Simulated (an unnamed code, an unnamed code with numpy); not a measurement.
# Band extrema and thermoelectric coefficients of CaO (Lime), part 2 of 2

Aim: where do the bands of CaO (Lime) have their extrema, how heavy are electrons and holes, and what Seebeck coefficient follows?

unnamed code; DFT PBE, scalar-relativistic, plane waves, PAW; PAW set soft_1.

So far, gap on the ground-state mesh (eV): step 2 (a first look on a coarse mesh) 3.66; step 5 (k-mesh 8×8×8, smearing width 0.01 eV, other band count) 3.66.

## (6) Boltzmann transport at constant relaxation time

Boltzmann transport with one relaxation time: doping only moves the chemical potential, and τ drops out of the Seebeck and Hall coefficients.

This step: DFT PBE, scalar-relativistic, plane waves, PAW; PAW set soft_1 (unnamed code with numpy post-processing).

Numbers from this step:

* hole density-of-states mass at 300 K: 3.25 m_e, all valleys
* electron density-of-states mass at 300 K: 1.38 m_e, all valleys; rough where light
* gap used: 3.655 eV

Rigid bands, constant relaxation time; rows that the mesh does not resolve are left out; x, y and z agree. Transport, by row, the first 40 of 48 rows:

| T (K) | doping (cm^-3, + holes) | mu - E_VBM (eV) | S x (uV/K) | sigma/tau x (1/(Ω m s)) | kappa_e/tau x (W/(m K s)) | S² sigma/tau x (W/(m K² s)) | R_H, B along z (cm³/C) | Lorenz number (1e-8 V²/K²) | conductivity mass (m_e) | minority/majority carriers | mean S with tau ~ 1/DOS (uV/K) |
| --- | --- | --- | --- | --- | --- | --- | --- | --- | --- | --- | --- |
| 300 | -1.00e21 | 3.915 | -41.3 | 4.57e19 | 3.26e14 | 7.77e10 | -0.00571 | 2.38 | 0.617 | 2.50e-67 | -25.1 |
| 300 | -3.00e20 | 3.77 | -85.4 | 1.44e19 | 9.46e13 | 1.05e11 | -0.019 | 2.19 | 0.588 | 2.30e-64 | -58 |
| 300 | -1.00e20 | 3.701 | -152.1 | 4.87e18 | 2.93e13 | 1.13e11 | -0.0569 | 2.01 | 0.578 | 9.90e-63 | -114.4 |
| 300 | -3.00e19 | 3.654 | -244.1 | 1.47e18 | 8.33e12 | 8.74e10 | -0.19 | 1.89 | 0.576 | 2.00e-61 | -201.1 |
| 300 | -1.00e19 | 3.622 | -335.2 | 4.90e17 | 2.72e12 | 5.50e10 | -0.569 | 1.85 | 0.576 | 2.10e-60 | -290.5 |
| 300 | -3.00e18 | 3.589 | -437.7 | 1.47e17 | 8.10e11 | 2.81e10 | -1.89 | 1.84 | 0.575 | 2.50e-59 | -392.3 |
| 300 | -1.00e18 | 3.56 | -532 | 4.90e16 | 2.69e11 | 1.39e10 | -5.68 | 1.83 | 0.575 | 2.30e-58 | -486.4 |
| 300 | -1.00e17 | 3.5 | -730.3 | 4.90e15 | 2.69e10 | 2.61e9 | -56.8 | 1.83 | 0.575 | 2.30e-56 | -684.6 |
| 300 | 1.00e17 | 0.1885 | 855.8 | 1.96e15 | 1.11e10 | 1.44e9 | 65.6 | 1.89 | 1.44 | 2.30e-56 | 798 |
| 300 | 1.00e18 | 0.1289 | 657.4 | 1.96e16 | 1.11e11 | 8.47e9 | 6.56 | 1.89 | 1.44 | 2.30e-58 | 599.7 |
| 300 | 3.00e18 | 0.1004 | 562.9 | 5.88e16 | 3.33e11 | 1.86e10 | 2.19 | 1.89 | 1.44 | 2.60e-59 | 505.2 |
| 300 | 1.00e19 | 0.0689 | 459.5 | 1.96e17 | 1.11e12 | 4.14e10 | 0.655 | 1.89 | 1.44 | 2.30e-60 | 402.4 |
| 300 | 3.00e19 | 0.0394 | 366.1 | 5.87e17 | 3.34e12 | 7.87e10 | 0.217 | 1.9 | 1.44 | 2.40e-61 | 310.2 |
| 300 | 1.00e20 | 0.0046 | 266.1 | 1.95e18 | 1.12e13 | 1.38e11 | 0.0644 | 1.91 | 1.44 | 1.90e-62 | 214.3 |
| 300 | 3.00e20 | -0.0339 | 180.5 | 5.83e18 | 3.45e13 | 1.90e11 | 0.0209 | 1.97 | 1.45 | 1.40e-63 | 136.3 |
| 300 | 1.00e21 | -0.0972 | 101.1 | 1.90e19 | 1.22e14 | 1.94e11 | 0.00601 | 2.14 | 1.48 | 3.70e-65 | 65.4 |
| 600 | -1.00e21 | 3.907 | -79.8 | 4.55e19 | 6.08e14 | 2.90e11 | -0.00571 | 2.23 | 0.619 | 7.20e-34 | -52.1 |
| 600 | -3.00e20 | 3.751 | -149 | 1.42e19 | 1.72e14 | 3.14e11 | -0.019 | 2.02 | 0.598 | 4.90e-32 | -110.5 |
| 600 | -1.00e20 | 3.664 | -231.1 | 4.78e18 | 5.48e13 | 2.55e11 | -0.057 | 1.91 | 0.59 | 7.90e-31 | -187.1 |
| 600 | -3.00e19 | 3.591 | -330.2 | 1.44e18 | 1.61e13 | 1.57e11 | -0.19 | 1.86 | 0.587 | 1.10e-29 | -283.7 |
| 600 | -1.00e19 | 3.531 | -423.5 | 4.80e17 | 5.32e12 | 8.61e10 | -0.57 | 1.85 | 0.587 | 1.00e-28 | -376.3 |
| 600 | -3.00e18 | 3.468 | -526.8 | 1.44e17 | 1.59e12 | 4.00e10 | -1.9 | 1.84 | 0.586 | 1.20e-27 | -479.3 |
| 600 | -1.00e18 | 3.41 | -621.3 | 4.81e16 | 5.30e11 | 1.86e10 | -5.7 | 1.84 | 0.586 | 1.10e-26 | -573.7 |
| 600 | -1.00e17 | 3.291 | -819.7 | 4.81e15 | 5.30e10 | 3.23e9 | -57 | 1.84 | 0.586 | 1.10e-24 | -772.1 |
| 600 | 1.00e17 | 0.4373 | 952.4 | 1.86e15 | 2.18e10 | 1.69e9 | 62 | 1.95 | 1.51 | 1.10e-24 | 891.5 |
| 600 | 1.00e18 | 0.3182 | 754 | 1.86e16 | 2.18e11 | 1.06e10 | 6.2 | 1.95 | 1.51 | 1.10e-26 | 693.1 |
| 600 | 3.00e18 | 0.2613 | 659.3 | 5.59e16 | 6.55e11 | 2.43e10 | 2.07 | 1.95 | 1.51 | 1.20e-27 | 598.5 |
| 600 | 1.00e19 | 0.1988 | 555.7 | 1.86e17 | 2.18e12 | 5.76e10 | 0.62 | 1.95 | 1.51 | 1.10e-28 | 495 |
| 600 | 3.00e19 | 0.1413 | 461.4 | 5.59e17 | 6.56e12 | 1.19e11 | 0.207 | 1.96 | 1.51 | 1.20e-29 | 400.9 |
| 600 | 1.00e20 | 0.0767 | 359 | 1.86e18 | 2.20e13 | 2.40e11 | 0.0618 | 1.97 | 1.52 | 1.00e-30 | 299 |
| 600 | 3.00e20 | 0.0133 | 268.1 | 5.54e18 | 6.67e13 | 3.98e11 | 0.0205 | 2.01 | 1.53 | 9.80e-32 | 209.2 |
| 600 | 1.00e21 | -0.0707 | 176.6 | 1.80e19 | 2.30e14 | 5.61e11 | 0.00606 | 2.13 | 1.57 | 5.80e-33 | 118.8 |
| 900 | -1.00e21 | 3.893 | -113 | 4.52e19 | 8.57e14 | 5.76e11 | -0.00572 | 2.11 | 0.624 | 1.50e-22 | -78.1 |
| 900 | -3.00e20 | 3.72 | -194.5 | 1.39e19 | 2.45e14 | 5.27e11 | -0.019 | 1.95 | 0.607 | 4.80e-21 | -151.3 |
| 900 | -1.00e20 | 3.61 | -281.8 | 4.69e18 | 7.95e13 | 3.72e11 | -0.0571 | 1.88 | 0.601 | 6.00e-20 | -235 |
| 900 | -3.00e19 | 3.508 | -382.8 | 1.41e18 | 2.36e13 | 2.07e11 | -0.19 | 1.86 | 0.599 | 7.40e-19 | -334.7 |
| 900 | -1.00e19 | 3.42 | -476.7 | 4.71e17 | 7.84e12 | 1.07e11 | -0.571 | 1.85 | 0.598 | 6.90e-18 | -428.1 |
| 900 | -3.00e18 | 3.326 | -580.2 | 1.41e17 | 2.35e12 | 4.76e10 | -1.9 | 1.85 | 0.598 | 7.80e-17 | -531.4 |
| 900 | -1.00e18 | 3.24 | -674.8 | 4.71e16 | 7.82e11 | 2.14e10 | -5.71 | 1.85 | 0.598 | 7.00e-16 | -626 |
| 900 | -1.00e17 | 3.061 | -873.1 | 4.71e15 | 7.82e10 | 3.59e9 | -57.1 | 1.85 | 0.598 | 7.00e-14 | -824.4 |

Mean of the diagonal. The Seebeck coefficient by p-type doping:

| p-type doping (cm^-3) | 300 K (μV/K) | 600 K (μV/K) | 900 K (μV/K) |
| --- | --- | --- | --- |
| 1.0e17 | 856 | 952 | 1019 |
| 1.0e18 | 657 | 754 | 820 |
| 3.0e18 | 563 | 659 | 726 |
| 1.0e19 | 460 | 556 | 622 |
| 3.0e19 | 366 | 461 | 528 |
| 1.0e20 | 266 | 359 | 425 |
| 3.0e20 | 180 | 268 | 333 |
| 1.0e21 | 101 | 177 | 237 |

The density of states has structure finer than the step of the table below, so its rows give means over 0.25 eV, whole bins alone (the curve runs from -1.5 to 5.14 eV). Peaks (eV: height): -1.100: 9.52.

Density of states against energy, zero at the valence-band maximum; means over each step:

energy (eV), density of states (states/eV/cell) and a bar:
```
    -1.25       2.49 ###########
    -1.00       6.93 ##############################
    -0.75       3.81 ################
    -0.50       2.83 ############
    -0.25       1.00 ####
     0.00       0.15 #
     0.25       0.00 
     0.50       0.00 
     0.75       0.00 
     1.00       0.00 
     1.25       0.00 
     1.50       0.00 
     1.75       0.00 
     2.00       0.00 
     2.25       0.00 
     2.50       0.00 
     2.75       0.00 
     3.00       0.00 
     3.25       0.00 
     3.50       0.00 
     3.75       0.09 
     4.00       0.19 #
     4.25       0.27 #
     4.50       0.35 ##
     4.75       0.44 ##
     5.00       0.54 ##
```

Settings: bands on 18×18×18 points, 1247 star functions (5 a point), sums on 108×108×108; no shift of the gap.

The thermal density-of-states mass of electrons, 1.4 mₑ, agrees with 1.3 mₑ from the curvature and the valley count.

## (7) Outcome

- gap: 3.655 eV, indirect
- valence-band maximum: Γ
- conduction-band minimum: X
- electron masses (mₑ): 0.439, 0.439, 1.42
- electron valleys: 3
- hole masses along [100], from the top branch down (mₑ): 2.86, 2.86, 0.352
- hole masses along [111], from the top branch down (mₑ): 1.34, 1.34, 0.488
- Seebeck coefficient at 300 K, n-type 1e19 cm⁻³ (x, y, z): -335, -335, -335 µV/K
- Seebeck coefficient at 300 K, p-type 1e19 cm⁻³ (x, y, z): 460, 460, 460 µV/K

**Reading.** CaO (Lime) has an indirect gap of 3.66 eV at this level, from Γ to X, with conductivity masses of 0.57 mₑ (from the curvature) for electrons and 1.4 mₑ (thermal average) for holes. The conduction valley is strongly anisotropic: its heaviest mass is 3.2 times its lightest. The valence top is 3-fold degenerate, so holes have several branches whose masses depend on direction. At 1e20 cm⁻³ and 300 K the power factor over τ is larger for holes, by a factor of 1.2; equal relaxation times are assumed, which favours heavy bands. Between 1e17 and 1e18 cm⁻³ the Seebeck coefficient of holes falls by 198 µV/K, the (k/e) ln 10 = 198 µV/K a decade of a non-degenerate gas. Semilocal functionals usually give gaps that are too small, and light masses that are too light along with them. The cell is held at the given size, where this functional leaves a pressure of 1.2 GPa; gaps, masses and elastic constants belong to that cell. Without spin–orbit coupling the valence top is threefold; the coupling would split off one band and change the heavy-hole masses. Heavy hole masses rest on level differences of a few meV, which the changing plane-wave count disturbs at this cutoff; they can be off by a quarter.

Wall times in the study that this comes from, which may hold more runs than are used here (unnamed code, PBE, CaO, 2 atoms, cutoff 420 eV), all on 4 threads of Arm Neoverse V2, shared host:

| run | k-mesh | dense mesh | wall time |
| --- | --- | --- | --- |
| SCF | 6×6×6 | – | 0.23 s |
| SCF | 8×8×8 | – | 0.35 s |
| SCF, dense-mesh levels and bands, from a saved state | 8×8×8 | 18×18×18 | 0.9 s |
| SCF and states at listed k-points, from a saved state | 8×8×8 | – | 0.73 s |

Each time is that of one step. Some steps read the files of earlier runs, which need not all be listed here.

[Launcher and loader lines and one remark on files are left out of these logs.]

[Logs are printed without paths, hosts, clocks, repeated set-up lines and the standing remarks that a program may print on its own settings, such as how far it seeks lower states.]

[Hosts, paths, dates, database ids (printed as entryN), source tags and the programs' standing remarks are cut or masked in the printed files.]
